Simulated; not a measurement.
G0W0 rungs for Ga2S3 (Imm2).

```yaml
crystal:
  lattice:
    - [-1.83634, 5.57062, 2.67305]
    - [1.83634, -5.57062, 2.67305]
    - [1.83634, 5.57062, -2.67305]
  atoms:
    - { symbol: Ga, position: [0.16642, 0.00737, 0.15906] }
    - { symbol: Ga, position: [0.84831, 0.00737, 0.84094] }
    - { symbol: S, position: [0.90748, 0.24172, 0.66575] }
    - { symbol: S, position: [0.57597, 0.24172, 0.33425] }
    - { symbol: S, position: [0.25182, 0.25182, 0.00000] }
```

The cell and positions are those that the Materials Project relaxed with its own functionals (PBE, PBE+U or r2SCAN), kept fixed.

Runs so far (start LDA, PAW set soft_1 files, 4×4×4 mesh). Times are wall times on 1 × NVIDIA H100 80GB HBM3 (shared by 6 runs) with 2 threads of AMD EPYC 7R13 (Zen 3), shared host, good to a factor of about two.

```tsv
bands summed	cutoff (eV)	gap on the mesh (eV)	time
109	50	2.596	11 s
270	100	2.632	22 s
478	150	2.641	39 s
832	220	2.634	83 s
```

What should the next rung give, with 1312 bands and screening to 300 eV, and where is the limit?

The error falls about as one over the bands when the cutoff rises with them. A line through the two highest rungs given predicts 2.630 eV; the run gave 2.612 eV, a miss of 0.018 eV, so the law fails here: the steps don't follow it yet. The two highest rungs put the limit near 2.574 eV, the pair below near 2.624 eV; neither can be trusted until a further rung is run.

Gaps are over the mesh's points; an edge off the mesh would be missed. Limits: not at the basis limit; no spin-orbit coupling.

[Paths, hosts, dates, memory and timing lines, banners, echoed tables and standing remarks are left out of the program output.]

[Logs are printed without paths, hosts, clocks, repeated set-up lines and the standing remarks that a program may print on its own settings, such as how far it seeks lower states.]

[Runs of the session that timed out or met a known fault of the program may be left out.]

[Cells called generated may have been cut or substituted from an entry of the Crystallography Open Database or the Materials Project.]

[Hosts, paths, dates, database ids (printed as entryN), source tags and the programs' standing remarks are cut or masked in the printed files.]
